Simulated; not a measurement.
## Magnetic state of EuAs3 from several starts

Wanted: the moments of EuAs3 and the energy of each order that was tried.

Method: PBEsol with U = 6 eV on Eu f; plane-wave spin-polarised DFT, collinear, default PAW files, self-consistent single point.

## 1. Starting point

Symmetry: C2/m, No. 12, monoclinic system. The conventional cell has a = 9.393 Å, b = 7.640 Å, c = 5.763 Å, α = 90.00°, β = 112.11°, γ = 90.00°. Nearest to Eu lie 10 As at 3.07 to 3.51 Å. Nearest to As lie 4 As at 2.47 to 3.28 Å and 2 Eu at 3.18 to 3.51 Å. As has 4 As at 2.47 to 3.48 Å and 4 Eu at 3.07 to 3.44 Å nearest. Farther neighbours are not listed.

Structure file:

```cif
data_structure
_symmetry_space_group_name_H-M 'C2/m'
_symmetry_Int_Tables_number 12
_cell_length_a 9.3931
_cell_length_b 7.6399
_cell_length_c 5.7627
_cell_angle_alpha 90.000
_cell_angle_beta 112.109
_cell_angle_gamma 90.000
_cell_volume 383.14
loop_
_atom_site_label
_atom_site_type_symbol
_atom_site_symmetry_multiplicity
_atom_site_Wyckoff_symbol
_atom_site_fract_x
_atom_site_fract_y
_atom_site_fract_z
_atom_site_occupancy
Eu1 Eu 4 i 0.33491 0.50000 0.66854 1
As1 As 4 i 0.00798 0.50000 0.22036 1
As2 As 8 j 0.86204 0.22770 0.19877 1
```

## 2. Start 1: ferro ++

The first start has every moment pointing the same way.

Input file input.yaml:

```yaml
crystal:
  lattice:
    - [4.696547138, -3.8199438, 0.0]
    - [4.696547138, 3.8199438, 0.0]
    - [-2.1688844478, 0.0, 5.3389780842]
  atoms:
    - { symbol: Eu, position: [0.83491374, 0.83491374, 0.66853574], spin: 7.0 }
    - { symbol: Eu, position: [0.16508626, 0.16508626, 0.33146426], spin: 7.0 }
    - { symbol: As, position: [0.50797848, 0.50797848, 0.2203646] }
    - { symbol: As, position: [0.49202152, 0.49202152, 0.7796354] }
    - { symbol: As, position: [0.63434257, 0.08973435, 0.1987683] }
    - { symbol: As, position: [0.08973435, 0.63434257, 0.1987683] }
    - { symbol: As, position: [0.36565743, 0.91026565, 0.8012317] }
    - { symbol: As, position: [0.91026565, 0.36565743, 0.8012317] }
magnetization:
  spin_polarized: true
kpoints:
  mp_grid: { grid: [6, 6, 6] }
hamiltonian:
  xc: pbesol
  hubbard:
    sites: [{ species: Eu, l: f, u_eff: 6.0 }]
    projectors: ortho-atomic
scf:
  occupations: { method: fermi_dirac, width: 0.05 }
  lower_state_search: "off"
checkpoint:
  write: ground.run
  compress: false
  write_wavefunctions: false
  write_every: 100000
```

On the command line:

```
> dft run input.yaml --threads 4 --pin off --max-ram 8192MiB --backend cpu --events-out ev --progress --plain --runs-dir out
```

Planned after this: order 2, typed as antiferro +−; run 3 (antiferro q=(0,0,1/2) +−+−); start 4: antiferro q=(0,1/2,0) +−−+; order 5, typed as antiferro q=(1/2,1/2,0) +−−+; start 6: antiferro q=(1/2,1/2,0) +−+−; ranking. Settings of the main run: cutoff 420 eV, 6×6×6 k-mesh, Fermi-Dirac occupations, smearing width 0.05 eV, search for lower states off, start orbitals atoms, PAW set soft 2.

What does the calculation give for the largest site moment in that state?

Of the runs that finished, the antiferromagnetic state from the start «antiferro q=(1/2,1/2,0) +−+−» lies lowest, with moments up to 6.89 μB, 1.7 meV a magnetic atom below the next, another antiferromagnetic state. The two lowest states lie so close that the mesh, the functional or spin–orbit coupling could swap them. The moments on Eu change by no more than 1 % between the orders, so they keep their size.

| Item | Value |
| --- | --- |
| lowest state found | antiferromagnetic (started as antiferro q=(1/2,1/2,0) +−+−) |
| largest site moment in that state | 6.89 μB |
| net moment a cell in that state | 0 μB |
| next state | antiferromagnetic, 1.71 meV a magnetic atom higher |

Measured cost of this study's runs, whether or not they are used above (SCF, PBEsol+U, spin-polarised, EuAs3, cutoff 420 eV), all on 4 threads of Intel Xeon at 2.60GHz (Ice Lake), shared host:

| atoms | k-mesh | runs | wall time |
| --- | --- | --- | --- |
| 8 | 6×6×6 | 2 | 36 to 54 s each |
| 16 | 6×6×3 | 1 | 37 s |
| 16 | 6×3×6 | 1 | 2.3 min |
| 16 | 3×6×6 | 2 | 96 to 97 s each |

[Logs and program files are shortened in this print: banners, set-up blocks, solver, clock and traceback lines can be left out without a mark of their own.]

[Logs are printed without paths, hosts, clocks, repeated set-up lines and the standing remarks that a program may print on its own settings, such as how far it seeks lower states.]

[Hosts, paths, dates, database ids (printed as entryN), source tags and the programs' standing remarks are cut or masked in the printed files.]

[Where a cell is said to come from a database of computed structures, the database is the Materials Project.]
